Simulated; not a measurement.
# Cd_i (6-fold void) in CdS (F-43m), charge 0

Wanted: the geometry of Cd_i (6-fold void) at charge 0 in CdS (F-43m), and the states that it brings. We take a cell of 54 host atoms with 1 Cd put in.

Calculated with an electronic-structure code; plane-wave PAW DFT, r2SCAN; relaxation and single points of a defect supercell.

### Step 1. The structure

The cell holds 55 atoms: 28 Cd and 27 S. Its edges and angles: a = 12.471 Å, b = 12.471 Å, c = 12.471 Å, α = 60.0°, β = 60.0°, γ = 60.0°. It derives from CdS (space group F-43m). Nearest the centre at fractional (0.792, 0.792, 0.125): Cd55 at 0.00 Å, S54 at 2.44 Å, S32 at 2.44 Å, S44 at 2.44 Å, Cd37 at 2.44 Å, Cd13 at 2.44 Å, Cd51 at 2.44 Å, S50 at 3.82 Å.

Coordinates:

```xyz
55
Lattice="0.0000 8.8180 8.8180 8.8180 0.0000 8.8180 8.8180 8.8180 0.0000" Properties=species:S:1:pos:R:3 pbc="T T T"
Cd    0.0000    0.0000    0.0000
S     4.4090    4.4090    4.4090
Cd    2.9393    2.9393    0.0000
S     7.3484    7.3484    4.4090
Cd    5.8787    5.8787    0.0000
S    10.2877   10.2877    4.4090
Cd    2.9393    0.0000    2.9393
S     7.3484    4.4090    7.3484
Cd    5.8787    2.9393    2.9393
S    10.2877    7.3484    7.3484
Cd    8.8180    5.8787    2.9393
S    13.2270   10.2877    7.3484
Cd    5.8787    0.0000    5.8787
S    10.2877    4.4090   10.2877
Cd    8.8180    2.9393    5.8787
S    13.2270    7.3484   10.2877
Cd   11.7574    5.8787    5.8787
S    16.1664   10.2877   10.2877
Cd    0.0000    2.9393    2.9393
S     4.4090    7.3484    7.3484
Cd    2.9393    5.8787    2.9393
S     7.3484   10.2877    7.3484
Cd    5.8787    8.8180    2.9393
S    10.2877   13.2270    7.3484
Cd    2.9393    2.9393    5.8787
S     7.3484    7.3484   10.2877
Cd    5.8787    5.8787    5.8787
S    10.2877   10.2877   10.2877
Cd    8.8180    8.8180    5.8787
S    13.2270   13.2270   10.2877
Cd    5.8787    2.9393    8.8180
S    10.2877    7.3484   13.2270
Cd    8.8180    5.8787    8.8180
S    13.2270   10.2877   13.2270
Cd   11.7574    8.8180    8.8180
S    16.1664   13.2270   13.2270
Cd    0.0000    5.8787    5.8787
S     4.4090   10.2877   10.2877
Cd    2.9393    8.8180    5.8787
S     7.3484   13.2270   10.2877
Cd    5.8787   11.7574    5.8787
S    10.2877   16.1664   10.2877
Cd    2.9393    5.8787    8.8180
S     7.3484   10.2877   13.2270
Cd    5.8787    8.8180    8.8180
S    10.2877   13.2270   13.2270
Cd    8.8180   11.7574    8.8180
S    13.2270   16.1664   13.2270
Cd    5.8787    5.8787   11.7574
S    10.2877   10.2877   16.1664
Cd    8.8180    8.8180   11.7574
S    13.2270   13.2270   16.1664
Cd   11.7574   11.7574   11.7574
S    16.1664   16.1664   16.1664
Cd    8.0832    8.0832   13.9619
```

The host's dielectric constants go in as inputs: 6.49 for the electrons alone, 10.34 with the ions, computed on the host (DFPT, PBEsol, on the r2SCAN cell), and a cell off the functional's own equilibrium shifts the ionic part.

The cell's shortest repeat is 12.5 Å.

### Step 2. Relaxation, r2SCAN

Each atom starts 0.05 Å or so off its site in a random direction: a symmetric start keeps its symmetry, and would miss off-centre moves and Jahn–Teller distortions. Forces are taken at one point at (¼, ¼, ¼).

q0.relax/input.yaml reads:

```yaml
crystal:
  lattice:
    - [0.0, 2.93934323, 2.93934323]
    - [2.93934323, 0.0, 2.93934323]
    - [2.93934323, 2.93934323, 0.0]
  atoms:
    - { symbol: Cd, position: [0.0, 0.0, 0.0] }
    - { symbol: S, position: [0.75, 0.75, 0.75] }
  supercell: [3, 3, 3]
  defects:
    - { interstitial: { symbol: Cd, position: [0.791667, 0.791667, 0.125] } }
basis:
  ecutwfc: 500
  xc_grid: 2
hamiltonian:
  xc: r2scan
  pseudopotentials: { kind: paw, paw: { folder: soft_1 } }
kpoints:
  mp_grid: { grid: [1, 1, 1], shift: [0.25, 0.25, 0.25] }
scf:
  occupations: { method: fixed }
  max_iter: 80
output:
  forces: true
  charged_corrections: { epsilon: 6.49, static_epsilon: 10.34 }
relax:
  f_tol: 0.02
  max_steps: 80
  random_displacement: { amplitude: 0.05, seed: 882 }
checkpoint:
  write: "../q0.relax.run"
  compress: false
  write_wavefunctions: true
  write_every: 100000
```

Started as:

```bash
$ dft run input.yaml --threads 32 --pin off --max-ram 56524MiB --backend cuda --events-out ev --progress --plain --runs-dir out --max-vram 78GiB
```

What it wrote:

```text
[... repeated set-up lines and file paths are left out, and long positions are rounded to six places ...]
Engine: dft, aarch64-unknown-linux-gnu
[...]
Pseudopotential: Cd, paw, valence charge 20, recommended cutoff 500 eV (meta_gga), soft_1/Cd.paw
Pseudopotential: S, paw, valence charge 6, recommended cutoff 500 eV (meta_gga), soft_1/S.paw
Functional definition: r2SCAN
[...]
Crystal: 55 atoms, lattice volume = 1371.338 Å³
Basis set: ecut = 500 eV, 34717 PW (Γ), exchange–correlation on 192×192×192 points (8 copies of the dense FFT grid, shifted against one another)
Bands: 434, of which v1, the nominal top of the filled ones, is band 361 counted from 1 (360 counted from 0)
[...]
k-points: 1
[...]
Functional: x = r2scan, c = r2scan; τ floored in thin density (d = 2e-4 eV/Å³)
[...]
SCF 1 converged in 8 iterations: F = -256004.443332 eV  dr2 = 9.11e-7
[...]
relax step   1: F+E_penalty+E_count = -256004.44333228 eV  Δ(F+E_penalty+E_count) = +0.000e0 eV  max|allowed force component| = 4.674e0 eV/Å  Δτ_max = 0.0000 Å  (8 SCF iters, dr2 threshold 1.00e-5 eV, [...]
[... the SCF cycles and remarks between the steps are left out from here to the last step ...]
relax step   9: F+E_penalty+E_count = -256007.19021554 eV  Δ(F+E_penalty+E_count) = +3.138e-3 eV  max|allowed force component| = 1.047e-1 eV/Å  Δτ_max = 0.1699 Å  (8 SCF iters, dr2 threshold 1.28e-6 e [...]
relax step  10: F+E_penalty+E_count = -256007.20063710 eV  Δ(F+E_penalty+E_count) = -7.283e-3 eV  max|allowed force component| = 6.658e-2 eV/Å  Δτ_max = 0.0823 Å  (8 SCF iters, accepted)
[...]
relax step  13: F+E_penalty+E_count = -256007.20799857 eV  Δ(F+E_penalty+E_count) = -8.314e-4 eV  max|allowed force component| = 1.630e-2 eV/Å  Δτ_max = 0.0290 Å  (7 SCF iters, accepted)
[...]
SCF converged after 2 iterations
[...]
--- Relaxed structure (13 steps of the walk, 12 accepted, 0 SCFs on fresh bases) ---
[...]
```

The job ended after 11 s (1 × NVIDIA GB200 with 32 threads of Arm Neoverse V2, shared host; peak memory 2.3 GiB; 36 s of CPU time).

Step by step:

| step | energy less that of the first step (eV) | largest force component (eV/Å) |
| --- | --- | --- |
| 1 | 0.0000 | 4.6739 |
| 2 | -2.0601 | 1.2184 |
| 3 | -2.5085 | 0.2031 |
| 4 | -2.5656 | 0.1153 |
| 5 | -2.6157 | 0.1390 |
| 6 | -2.6695 | 0.1265 |
| 7 | -2.7130 | 0.1286 |
| 8 | -2.7500 | 0.0678 |
| 9 | -2.7469 | 0.1047 |
| 10 | -2.7573 | 0.0666 |
| 11 | -2.7638 | 0.0200 |
| 12 | -2.7638 | 0.0200 |
| 13 | -2.7647 | 0.0163 |

Relaxation step 9 was tried and not accepted.

The atoms that moved most (Å, from the sites as typed, ahead of the random displacement, the mean shift of all atoms taken out):

| atom | dx | dy | dz | length |
| --- | --- | --- | --- | --- |
| Cd55 | -0.679 | -0.677 | -0.679 | 1.174 |
| Cd51 | 0.166 | 0.165 | -0.175 | 0.292 |
| Cd13 | -0.175 | 0.166 | 0.166 | 0.292 |
| Cd37 | 0.165 | -0.174 | 0.164 | 0.291 |
| S28 | 0.120 | 0.119 | -0.059 | 0.179 |
| S12 | -0.059 | 0.120 | 0.119 | 0.179 |
| S24 | 0.119 | -0.058 | 0.119 | 0.178 |
| Cd49 | -0.095 | -0.095 | -0.096 | 0.165 |

The largest force component ends at 0.0163 eV/Å, within the tolerance of 0.02 eV/Å. The energy fell by 2.76 eV, counted from the randomly displaced start.

Neighbours of Cd55 at the end:

| atom | distance (Å) |
| --- | --- |
| Cd13 | 2.806 |
| Cd51 | 2.806 |
| Cd37 | 2.806 |
| Cd49 | 2.809 |
| S44 | 2.885 |
| S54 | 2.887 |
| S32 | 2.887 |
| S48 | 2.989 |
| S26 | 2.990 |
| S36 | 2.992 |

### Step 3. Single point on the relaxed structure

Defect states can disperse in a cell of this size, so the energy is taken again at a 2×2×2 shifted mesh, on the relaxed structure. This run also reports how far each state near the gap is spread.

The sampling is now a 2×2×2 shifted mesh.

q0.point/input.yaml reads:

```yaml
crystal:
  checkpoint: "../q0.relax.run"
  host: checkpoint
basis:
  ecutwfc: 500
  xc_grid: 2
hamiltonian:
  xc: r2scan
  pseudopotentials: { kind: paw, paw: { folder: soft_1 } }
kpoints:
  mp_grid: { grid: [2, 2, 2], shift: [0.5, 0.5, 0.5] }
scf:
  occupations: { method: fermi_dirac, width: 0.01 }
  max_iter: 80
output:
  forces: true
  eigenvalues: true
  charged_corrections:
    epsilon: 6.49
    static_epsilon: 10.34
    defect_position: [0.791667, 0.791667, 0.125]
  eigenstates: { localisation: true }
  populations: true
  band_densities: [{ bands: [v1, v1] }, { bands: [c1, c1] }]
  write_density: true
  write_potential: true
  volumetric_format: npy
checkpoint:
  read: "../q0.relax.run"
  write: "../q0.point.run"
  compress: false
  write_wavefunctions: false
  write_every: 100000
```

What it wrote:

```text
crystal.checkpoint: the structure is that of <dir>, a `relax` run, at its step 13: its result, under r2scan at a charge of 0 e; 55 atoms read, 0 with a starting moment; crystal.structure_sha256 for th [...]
[...]
Crystal: 55 atoms, lattice volume = 1371.338 Å³
Basis set: ecut = 500 eV, 34717 PW (Γ), exchange–correlation on 192×192×192 points (8 copies of the dense FFT grid, shifted against one another)
Bands: 434, of which v1, the nominal top of the filled ones, is band 361 counted from 1 (360 counted from 0)
[...]
SCF iter   2: F=—  HF=-256008.319100 eV  |F-HF|=—  |Δ(HF+E_count)|=   5.25e-2  Δρ=9.25e-4  dr2=2.63e-2  dr2_τ=1.16e-3  ethr=3.76e-5  ⟨swp⟩=3.5  Hψ=2363  notcnv=0  defer=201
[...]
SCF iter   6: F=—  HF=-256008.331419 eV  |F-HF|=—  |Δ(HF+E_count)|=   1.81e-2  Δρ=9.08e-6  dr2=1.63e-6  dr2_τ=9.73e-8  ethr=3.93e-9  ⟨swp⟩=2.5  Hψ=3166  notcnv=0  defer=201
SCF iter   7: F=—  HF=-256008.331420 eV  |F-HF|=—  |Δ(HF+E_count)|=   7.75e-7  Δρ=3.32e-6  dr2=1.77e-7  dr2_τ=7.39e-9  ethr=2.26e-10  ⟨swp⟩=2.5  Hψ=2929  notcnv=0  defer=201
[...]
SCF 1 converged in 8 iterations: F = -256008.331420 eV  dr2 = 3.55e-8
[...]
SCF converged after 8 iterations
[...]
--- Löwdin populations: 55 sites ---
[...]
spilling = 0.007216 (of n_electrons = 722.000000)
--- Band densities, each state counted as filled ---
[...]
```

It took 5.5 s on 1 × NVIDIA GB200 with 32 threads; peak memory 2.7 GiB.

The column dr2 measures how far the density is from self-consistency, as an energy; F and HF (Harris–Foulkes) agree once it is small.

Under r2SCAN at a 2×2×2 shifted mesh the largest force component on this structure is 0.40 eV/Å, so it isn't at rest in these settings.

States next to the filling edge at the first k-point, on the run's own zero (eigenstates.tsv). The participation number counts the atoms that a state is spread over, of 55; bands count from 0.

| spin | band | energy (eV) | occupation | participation | largest share on | share |
| --- | --- | --- | --- | --- | --- | --- |
| both | 355 | 6.051 | 2.00 | 37.0 | S4 | 0.05 |
| both | 356 | 6.205 | 2.00 | 37.9 | S40 | 0.04 |
| both | 357 | 6.205 | 2.00 | 37.9 | S10 | 0.04 |
| both | 358 | 6.531 | 2.00 | 36.6 | S50 | 0.04 |
| both | 359 | 6.531 | 2.00 | 36.6 | S50 | 0.04 |
| both | 360 | 8.266 | 2.00 | 31.3 | Cd55 | 0.12 |
| both | 361 | 9.234 | 0.00 | 19.2 | Cd55 | 0.19 |
| both | 362 | 9.732 | 0.00 | 38.0 | Cd55 | 0.06 |
| both | 363 | 9.959 | 0.00 | 46.6 | Cd1 | 0.04 |
| both | 364 | 10.026 | 0.00 | 31.2 | Cd13 | 0.08 |
| both | 365 | 10.026 | 0.00 | 31.2 | Cd37 | 0.09 |

Under r2SCAN at the first k-point of a 2×2×2 shifted mesh, the highest filled state is spread over 31 of 55 atoms, and the lowest empty one, 0.97 eV above it, is spread over 19 of 55 atoms.

From the caveats of place-levels on the r2SCAN run of this state at a 2×2×2 shifted mesh, each cut to its opening words:

- charge 0: a band-filling correction moves a carrier to the host's band edge, which changes its energy by -0.431 eV

### Step 4. What came out

```json
{
  "charge": "0",
  "total moment": "none, the run has no spin polarisation",
  "energy gained in the first finished relaxation of this state as set up": "2.76 eV, from the start as set up",
  "largest displacement from the places given at the start": "1.17 Å",
  "neighbours of Cd55": "Cd 2.81, Cd 2.81, Cd 2.81, Cd 2.81, S 2.88, S 2.89, S 2.89 Å",
  "highest filled state at the first k-point": "spread over 31 of 55 atoms",
  "lowest empty state at the first k-point": "0.97 eV above it, spread over 19 of 55 atoms"
}
```

What this shows: At charge 0 the cell relaxes by 2.76 eV from its start (a figure that depends in part on that start) in its first finished relaxation; after the last one (r2SCAN) atoms stand up to 1.17 Å from the places given at the start; at the first k-point the highest filled state is spread over 31 of 55 atoms and the lowest empty one lies 0.97 eV above it. place-levels (r2SCAN) holds charge 0 at 0 μB (lowest) and 2 μB (0.65 eV over the lowest), and puts (+1/0) at 1.89 eV (with band filling) (no change of the lowest state) and (0/−1) at 1.68 eV (with band filling) (no change of the lowest state) above the valence top, with a gap of 1.54 eV. The energy fell by 2.765 eV from the randomly displaced start; against the sites as typed, Cd55 ends farthest off, by 1.17 Å, once the mean shift is taken out. Cd55 ends 1.17 Å from where it was put, so the defect's name tells the start alone. Under r2SCAN at a 2×2×2 shifted mesh, the place-levels run that reads this state adds a band-filling term of -0.43 eV, which it does where it finds carriers beyond a band edge of the host. What this leaves open: r2SCAN makes the gap too small and tends to spread out bound carriers; spin–orbit coupling, which can matter with heavy atoms, is left out; force components of up to 0.40 eV/Å remain in a run at the final settings.

[Logs are printed without paths, hosts, clocks, repeated set-up lines and the standing remarks that a program may print on its own settings, such as how far it seeks lower states.]

[Hosts, paths, dates, database ids (printed as entryN), source tags and the programs' standing remarks are cut or masked in the printed files.]

[A defect's name tells the site on which it was built; relaxed atoms can leave that site.]

[For some hosts the program warned that the k-mesh of the response run may be too coarse for force constants and the static dielectric constant; such warnings are not shown here.]
